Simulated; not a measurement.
# Electronic dielectric constant of 2H silicon carbide under a uniform change of volume: three fixed-polarisability rules and the implied polarisability

When a transparent crystal is squeezed or stretched, its refractive index changes, and an optical designer would like to estimate the change from the density alone. The usual rules assume that each unit of the crystal keeps its polarisability. Here they are applied to 2H silicon carbide, the wurtzite polytype, for an expansion of about 6 % in volume. The first attempt at the Lorentz-Lorenz value contains an error, which is found and corrected further on.

## From dipoles to three rules

Each formula unit is treated as a point dipole of polarisability $\alpha$ occupying a volume $V$. In Gaussian units

$$P=\frac{\alpha}{V}E_{\rm loc},\qquad E_{\rm loc}=E+bP .$$

With $\varepsilon=1+4\pi P/E$ this gives

$$\varepsilon-1=\frac{4\pi\alpha/V}{1-b\,\alpha/V}.$$

The choice of $b$ is the second approximation. Lorentz's value $b=4\pi/3$, exact for point dipoles on a cubic lattice, leads to

$$\frac{\varepsilon-1}{\varepsilon+2}=\frac{4\pi\alpha}{3V}.$$

With no local field, $b=0$ and $\varepsilon-1=4\pi\alpha/V$. The third approximation is to hold $\alpha$ fixed, so that these quantities are constant:

- Lorentz-Lorenz: $V(\varepsilon-1)/(\varepsilon+2)$
- Drude form: $V(\varepsilon-1)$
- Gladstone-Dale, an empirical rule between the two: $V(n-1)$, with $n=\sqrt{\varepsilon}$

For small $\varepsilon-1$ all three reduce to constant $V(\varepsilon-1)$. All predict that $\varepsilon$ falls on expansion and rises under compression.

| quantity | symbol | value | unit | origin |
| --- | --- | --- | --- | --- |
| volume per formula unit, reference cell | $V_1$ | 20.68 | Å³ | from the cell |
| electronic dielectric constant there, mean of the principal values (independent particles, no local fields) | $\varepsilon_1$ | 7.293 | – | computed [1] |
| volume per formula unit, scaled cell | $V_2$ | 21.92 | Å³ | from the cell |
| computed constant at the second volume, used only to infer the change of polarisability | $\varepsilon_2$ | 7.469 | – | computed [1] |
| least direct gap at the first volume | $E_{g,1}$ | 4.12 | eV | computed [1] |
| least direct gap at the second volume | $E_{g,2}$ | 3.99 | eV | computed [1] |

[1] Computed: unnamed code, DFT, PBE, plane-wave PAW, default files, scalar-relativistic, independent-particle optical response without local fields.

The dielectric constants are computed values, averaged over the principal directions. The starting structure came from the Crystallography Open Database. In the scaled cell the atoms keep their fractional positions.

## First attempt

The ratio of densities is

$$\frac{\rho_2}{\rho_1}=\frac{V_1}{V_2}=\frac{20.68}{21.92}=0.9434 .$$

At fixed polarisability the expansion only thins out the dipoles, so the dielectric constant is reduced in the same ratio:

$$\varepsilon_{LL}=\varepsilon_1\frac{\rho_2}{\rho_1}=7.293\times0.9434=6.880 .$$

## The dilute limit raises the alarm

If the crystal is expanded without end, the density ratio tends to zero, and by the last formula so does $\varepsilon$. Empty space has $\varepsilon=1$, so the step must be wrong.

The fault is that $\varepsilon$ itself was scaled. It contains the 1 of the vacuum, which is there whether or not there are dipoles. Scaling $\varepsilon-1$ instead would restore the limit, but that is the Drude form. With the Lorentz field, the quantity proportional to density is the whole factor $x=(\varepsilon-1)/(\varepsilon+2)$.

## The corrected values

At the first volume

$$x_1=\frac{7.293-1}{7.293+2}=0.6772,$$

and after the expansion

$$x_2=0.6772\times0.9434=0.6389 .$$

Solving for the dielectric constant gives

$$\varepsilon_{LL}=\frac{1+2x_2}{1-x_2}=\frac{1+2\times0.6389}{1-0.6389}=6.308 .$$

This formula gives $\varepsilon=1$ at $x_2=0$, as it should. The other two rules give

$$\varepsilon_D=1+(7.293-1)\times0.9434=6.937,$$

$$\varepsilon_{GD}=\left[1+(\sqrt{7.293}-1)\times0.9434\right]^2=6.782 .$$

The faulty 6.880 lies between these two, so its size alone would not have betrayed it.

## The polarisability implied by the two calculations

The Lorentz-Lorenz relation can also be read backwards, with the computed $\varepsilon$ at each volume:

$$\alpha_1=\frac{3V_1x_1}{4\pi}=\frac{3\times20.68\times0.6772}{4\pi}=3.343\ \text{Å}^3,$$

$$\alpha_2=\frac{3\times21.92}{4\pi}\,\frac{7.469-1}{7.469+2}=3.575\ \text{Å}^3 .$$

If $\alpha\propto V^{\Lambda}$, then

$$\Lambda=\frac{\ln(\alpha_2/\alpha_1)}{\ln(V_2/V_1)}=\frac{\ln(3.575/3.343)}{\ln(21.92/20.68)}=\frac{0.06710}{0.05823}=1.2 .$$

A fixed dipole has $\Lambda=0$. At $\Lambda=1$ the ratio $\alpha/V$, and with it $\varepsilon$, does not change.

| step | symbol | value | unit |
| --- | --- | --- | --- |
| ratio of densities | $\rho_2/\rho_1$ | 0.9434 | – |
| Clausius-Mossotti factor at the first volume | $x_1$ | 0.6772 | – |
| scaled factor | $x_2$ | 0.6389 | – |
| Lorentz-Lorenz prediction | $\varepsilon_{LL}$ | 6.308 | – |
| Drude-form prediction | $\varepsilon_D$ | 6.937 | – |
| Gladstone-Dale prediction | $\varepsilon_{GD}$ | 6.782 | – |
| polarisability at the first volume | $\alpha_1$ | 3.343 | Å³ |
| polarisability implied at the second volume | $\alpha_2$ | 3.575 | Å³ |
| exponent of the polarisability | $\Lambda$ | 1.2 | – |

| quantity | estimate | reference | unit | estimate less reference |
| --- | --- | --- | --- | --- |
| Lorentz-Lorenz, against the calculation at the second volume | 6.308 | 7.469 (a) | – | −1.16 (−15.5 %) |
| Drude form, against the calculation at the second volume | 6.937 | 7.469 (a) | – | −0.53 (−7.1 %) |
| Gladstone-Dale, against the calculation at the second volume | 6.782 | 7.469 (a) | – | −0.69 (−9.2 %) |

(a) Full calculation, as in [1].

## What the miss says about silicon carbide

The reference is a density-functional calculation with the PBE functional, in which electrons respond as independent particles and local fields are left out. It is not a measurement. Against it all three rules are too low, and the percentages understate the failure: the rules predict a fall, while the computed constant rises by 0.176. Assuming no change at all would have done better.

The choice of local field does not cause the wrong sign. The Drude form, which like the reference has no local field, also gets the sign wrong. The Lorentz field makes the miss larger, because it multiplies the response to a density change by $(\varepsilon+2)/3$, here about 3. That accounts for more than half of the Lorentz-Lorenz miss, but the wrong sign comes from holding the polarisability fixed.

Penn's picture offers a reason. It replaces the spectrum by one average gap $E_P$, with $\varepsilon-1\propto1/(VE_P^2)$. For a 6 % expansion, $\varepsilon$ rises only if $E_P$ falls by more than about 3 %. The computed least direct gap falls by 0.13 eV, about 3 %, which, if the average gap fell in the same proportion, would just about cancel the dilution. The computed rise requires an average gap that falls by somewhat over 4 %. This argument suggests that the stronger transitions at higher energy soften a little more, in relative terms, than the lowest one. The fundamental gap of silicon carbide is indirect and plays no direct part in this vertical response.

PBE places the transition energies too low, which by itself raises both polarisabilities. If the missing energy does not depend on volume, adding it makes the relative fall of $E_P$ smaller and so lowers $\Lambda$ somewhat.

The value of $\Lambda$ is inferred from two points and is not an independent test. An error of 0.1 in the difference of the two dielectric constants would move it by about 0.1. It also belongs to the Lorentz definition of $\alpha$, an effective quantity here because the reference has no local fields. The side of 1 on which it lies does not depend on that definition.

For this crystal, then, the calculation implies a polarisability that grows by about 7 % when the volume grows by 6 %. Under compression the electronic dielectric constant should fall, as in other covalent solids whose average gap widens faster than the plasma energy rises. Density scaling at fixed polarisability therefore gives a designer the wrong sign.

Measured cost of this study's runs, whether or not they are used above (SCF and optical response, PBE, SiC, 4 atoms, k-mesh 9×9×5, cutoff 420 eV, dense mesh 9×9×5): 2 runs, 17 to 18 s each, on 4 threads of Arm Neoverse V1, shared host.
